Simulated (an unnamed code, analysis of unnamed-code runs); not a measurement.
# A hop of H in MgH2 (P4_2/mnm), charge 0, part 2 of 2

How high is the barrier when H changes place in MgH2 (P4_2/mnm)? The case: V_H hop (2.5 Å), charge 0, in a cell of 72 host atoms with 1 H taken out.

unnamed code; plane-wave PAW DFT, r2SCAN; nudged elastic band between two relaxed defect structures.

So far, barrier forward (eV): step 4 (nudged elastic band, charge 0, r2SCAN) 1.24; step 6 (barrier from single points, r2SCAN, denser k-mesh) 1.19.

## (7) Single point at the top of the path, r2SCAN

A single point at the top of the band gives the levels near the gap and the populations there.

This step: plane-wave PAW DFT, r2SCAN; single point of a defect supercell on a structure of the r2SCAN path.

q0_M1.top.probe/input.yaml

```yaml
crystal:
  lattice:
    - [8.97000988, 0.0, 0.0]
    - [0.0, 8.97000988, 0.0]
    - [0.0, 0.0, 8.98962369]
  atoms:
    - { symbol: Mg, position: [0.24814983, 0.24831437, 0.16655861] }
    - { symbol: Mg, position: [6.335e-05, 0.0002464, 0.000198] }
[... 4 atom lines left out ...]
    - { symbol: Mg, position: [0.25450495, 0.25468808, 0.50018634] }
[... 1 atom line left out ...]
    - { symbol: H, position: [0.34697905, 0.34718762, 0.32694976] }
[... 5 atom lines left out ...]
    - { symbol: H, position: [0.34698238, 0.3471893, 0.67340764] }
[... 9 atom lines left out ...]
    - { symbol: Mg, position: [0.2477653, 0.75252809, 0.50019311] }
[... 15 atom lines left out ...]
    - { symbol: H, position: [0.599451, 0.40084741, 0.15964061] }
    - { symbol: Mg, position: [0.7523835, 0.24790681, 0.50018249] }
[... 4 atom lines left out ...]
    - { symbol: H, position: [0.50002654, 0.50020899, 0.50018762] }
[... 12 atom lines left out ...]
    - { symbol: Mg, position: [0.74563594, 0.74579156, 0.50018941] }
    - { symbol: Mg, position: [0.50006492, 0.50024202, 0.31378282] }
[... 2 atom lines left out ...]
    - { symbol: H, position: [0.65314969, 0.65329479, 0.32695209] }
[... 2 atom lines left out ...]
    - { symbol: Mg, position: [0.50007279, 0.50024047, 0.68659127] }
[... 2 atom lines left out ...]
    - { symbol: H, position: [0.65314089, 0.65331169, 0.67343951] }
    - { symbol: H, position: [0.59803483, 0.90345736, 0.83355814] }
basis:
  ecutwfc: 500
  xc_grid: 2
hamiltonian:
  xc: r2scan
kpoints:
  mp_grid: { grid: [1, 1, 1] }
magnetization:
  spin_polarized: true
  initial_magnetization: 1
  spin_locking: { lock_magnetization: hard }
scf:
  occupations: { method: fixed }
  max_iter: 100
output:
  forces: true
  eigenvalues: true
  eigenstates: { localisation: true }
  populations: true
  write_density: true
  write_potential: true
  volumetric_format: npy
  elf: true
checkpoint:
  write: "../q0_M1.top.probe.run"
  compress: false
  write_wavefunctions: false
  write_every: 100000
```

The run is started by

```bash
dft run input.yaml --threads 4 --pin off --max-ram 7536MiB --backend cpu --events-out ev --progress --plain --runs-dir out
```

Elapsed: 24 s, on 4 threads of Arm Neoverse V2, shared host; peak memory 1.7 GiB; 96 s of CPU time.

This step gave:

- free energy: -46998.6011 eV
- total moment: 1 μB
- integral of the absolute spin density: 1.151 μB
- spin contamination: 0.009027

States next to the filling edge at the first k-point, on the run's own zero (eigenstates.tsv). The participation number counts the atoms that a state is spread over, of 71; bands count from 0.

```csv
spin,band,energy (eV),occupation,participation,largest share on,share
down,137,1.185,1.00,16.5,H68,0.09
down,138,1.192,1.00,16.8,H27,0.08
down,139,1.196,1.00,17.7,H38,0.10
down,140,1.206,1.00,17.3,H12,0.10
down,141,1.235,1.00,16.9,H4,0.08
down,142,1.462,1.00,12.8,H47,0.20
down,143,6.259,0.00,21.1,H47,0.14
down,144,6.883,0.00,58.2,H5,0.02
down,145,7.053,0.00,43.0,H47,0.06
down,146,7.357,0.00,54.6,Mg7,0.03
down,147,7.494,0.00,56.4,Mg30,0.03
up,138,1.171,1.00,12.7,H38,0.13
up,139,1.179,1.00,16.5,H68,0.09
up,140,1.189,1.00,20.4,H58,0.08
up,141,1.234,1.00,16.9,H4,0.08
up,142,1.433,1.00,13.6,H47,0.18
up,143,5.142,1.00,12.9,H47,0.20
up,144,6.629,0.00,21.4,H47,0.12
up,145,6.859,0.00,58.6,H5,0.02
up,146,7.352,0.00,56.4,Mg7,0.03
up,147,7.465,0.00,48.3,Mg61,0.04
up,148,7.494,0.00,48.4,Mg30,0.04
```

Under r2SCAN at the zone centre alone, the highest filled state is spin up, spread over 13 of 71 atoms, and the lowest empty one, 1.12 eV above it, is spin down, spread over 21 of 71 atoms.

Löwdin populations of the atoms near the centre, and their excess over far atoms of the same element, which can also hold differences between inequivalent host sites (the log counts sites from 0):

```csv
atom,distance from the centre (Å),electrons,excess
H47,0.00,1.644,-0.067
Mg61,1.67,8.515,0.000
Mg67,1.68,8.515,0.000
H9,2.49,1.708,-0.004
H15,2.49,1.708,-0.004
H64,2.49,1.708,-0.004
H70,2.49,1.708,-0.004
Mg7,3.11,8.510,-0.005
```

The atoms' spheres hold 0.13 of the 1 μB, none over 0.03 μB.

Spin density in the ab plane at fractional z = 0.500, through the centre, with atoms of Mg and H within 0.45 Å of it.

Ten even steps from '0' (-0.066 e/Å³) to '9' (0.055 e/Å³), each cell a mean:
```
5555555555555555555555555
5555555555555566555555555
5555555555555556555555555
5555555555555555555555555
5555555556555555555555555
5555556566665555555555555
5555555678776555555555555
5555556799876655555555555
5555567899987655555555665
5555567899986555555555665
5555556788864345555555555
5555556667640156666555555
5555555566531367776655555
5565555555545688887655555
5666555555556789997655555
5555555555556789997655555
5555555555556778876555555
5555555555555677765655555
5555555555555566655555555
5555555555555555555555555
5555555555555555555555555
5555555556655555555555555
5555555555655555555555555
5555555555555555555555555
```
Columns run along a (9.0 Å), rows up along b (9.0 Å). Atoms in or near the plane, at fractional coordinates: Mg at (0.25, 0.25), H at (0.40, 0.10), H at (0.10, 0.40), Mg at (0.25, 0.75), H at (0.10, 0.90), Mg at (0.75, 0.25), H at (0.90, 0.10), H at (0.50, 0.50), Mg at (0.75, 0.75), H at (0.90, 0.60), H at (0.60, 0.90).

Electrostatic potential energy in the ab plane at fractional z = 0.500, through the centre, with atoms of Mg and H within 0.45 Å of it. With pseudopotentials it is smooth inside the atoms' cores, unlike the true potential.

Ten even steps from '_' (-53 eV) to '@' (8 eV), each cell a mean:
```
@@@@@@@@@@@@@@@@@@@@@@@@@@@@@@@@@@@@@@@@@@@@@@@@@@
@@%%==**@@@@@@@@@@@@@@@@@@@@**==%%@@@@@@@@@@@@@@@@
@@%%==**@@@@@@@@@@@@@@@@@@@@**==%%@@@@@@@@@@@@@@@@
@@@@%%%%%%######%%@@@@@@@@@@@@%%%%%%####%%@@@@@@@@
@@@@@@%%##--..--##%%@@@@@@@@@@@@%%**::--**%%@@@@@@
@@@@@@%%**______**%%@@@@@@@@@@@@##::____==%%@@@@@@
@@@@@@%%**..__::**%%@@@@@@@@@@@@##--____==%%@@@@@@
@@@@@@@@%%**++**%%@@@@@@@@@@@@@@%%##==++##%%@@@@@@
@@@@@@@@@@%%%%%%@@@@@@@@@@@@@@@@@@%%%%%%%%%%**##@@
@@@@@@@@@@@@@@@@@@@@@@@@@@@@@@@@@@@@@@@@@@%%--==@@
@@@@@@@@@@@@@@@@@@@@@@@@%%%%@@@@@@@@@@@@@@@@%%%%@@
@@@@@@@@@@@@@@@@@@@@@@%%--++@@@@@@@@@@@@@@@@@@@@@@
@@@@@@@@@@@@@@@@@@@@@@%%**##@@@@@@@@@@@@@@@@@@@@@@
@@%%++##@@@@@@@@@@@@@@@@@@@@@@@@@@@@@@@@@@@@@@@@@@
@@##--**@@@@@@@@@@@@@@@@@@@@@@@@@@@@@@@@@@@@@@@@@@
@@@@%%@@%%######%%@@@@@@@@@@@@@@@@%%####%%@@@@@@@@
@@@@@@@@##--..::**%%@@@@@@@@@@@@%%**::::++%%@@@@@@
@@@@@@%%**..____++%%@@@@@@@@@@@@%%--____::##@@@@@@
@@@@@@@@##::__..**%%@@@@@@@@@@@@%%==____--##@@@@@@
@@@@@@@@%%##++**%%@@@@@@@@@@@@@@%%##++++##%%@@@@@@
@@@@@@@@@@%%%%%%@@%%**@@@@@@@@@@@@%%%%%%%%%%**##@@
@@@@@@@@@@@@@@@@@@++::%%@@@@@@@@@@@@@@@@@@%%--==@@
@@@@@@@@@@@@@@@@@@%%##@@@@@@@@@@@@@@@@@@@@@@##%%@@
@@@@@@@@@@@@@@@@@@@@@@@@@@@@@@@@@@@@@@@@@@@@@@@@@@
```
Columns run along a (9.0 Å; values clipped at the 3rd and 97th percentile), rows up along b (9.0 Å). Atoms in or near the plane, at fractional coordinates: Mg at (0.25, 0.25), H at (0.40, 0.10), H at (0.10, 0.40), Mg at (0.25, 0.75), H at (0.10, 0.90), Mg at (0.75, 0.25), H at (0.90, 0.10), H at (0.50, 0.50), Mg at (0.75, 0.75), H at (0.90, 0.60), H at (0.60, 0.90).

Valence density in the ab plane at fractional z = 0.500, through the centre, with atoms of Mg and H within 0.45 Å of it. It is the smooth field of the valence electrons, not physical close to the nuclei.

Values in e/Å³, 13 rows by 16 columns, each cell a mean:
```
 0  1  0  0  0  0  0  0  0  1  0  0  0  0  0  0
 0  1  1  0  0  0  0  0  0  1  1  0  0  0  0  0
 0  0  0  5  8  0  0  0  0  0  0  4  6  0  0  0
 0  0  0  6 10  0  0  0  0  0  0  8 11  1  0  0
 0  0  0  0  0  0  0  0  0  0  0  0  0  0  1  0
 0  0  0  0  0  0  0  0  0  0  0  0  0  0  1  0
 0  0  0  0  0  0  0  1  1  0  0  0  0  0  0  0
 0  1  1  0  0  0  0  0  0  0  0  0  0  0  0  0
 0  0  0  1  1  0  0  0  0  0  0  0  1  0  0  0
 0  0  0  7 17  1  0  0  0  0  0  8 15  1  0  0
 0  0  0  1  2  0  0  0  0  0  0  2  3  0  0  0
 0  0  0  0  0  0  1  0  0  0  0  0  0  0  1  1
 0  0  0  0  0  0  0  0  0  0  0  0  0  0  0  0
```
Columns run along a (9.0 Å), rows up along b (9.0 Å). Atoms in or near the plane, at fractional coordinates: Mg at (0.25, 0.25), H at (0.40, 0.10), H at (0.10, 0.40), Mg at (0.25, 0.75), H at (0.10, 0.90), Mg at (0.75, 0.25), H at (0.90, 0.10), H at (0.50, 0.50), Mg at (0.75, 0.75), H at (0.90, 0.60), H at (0.60, 0.90).

## (8) What came out

```
barrier forward                                   : 1.24 eV
barrier backward                                  : 1.24 eV
end less start                                    : 0.00 eV
hop length                                        : 2.43 Å
band iterations, as the log counts them           : 5
barrier from single points, r2SCAN, denser k-mesh : 1.19 eV
```

**Reading.** The top of the band lies 1.24 eV above the start and 1.24 eV above the end, which are alike in energy and neighbours. For hydrogen, zero-point energy and tunnelling change the rate much, so no rate follows from this barrier alone. At the top H47 stands 1.68 Å from its nearest Mg, 0.27 Å closer than at the start. What this leaves open: periodic copies of the defect are only 9.0 Å apart; r2SCAN makes the gap too small and tends to spread out bound carriers.

[Logs are printed without paths, hosts, clocks, repeated set-up lines and the standing remarks that a program may print on its own settings, such as how far it seeks lower states.]

[Hosts, paths, dates, database ids (printed as entryN), source tags and the programs' standing remarks are cut or masked in the printed files.]
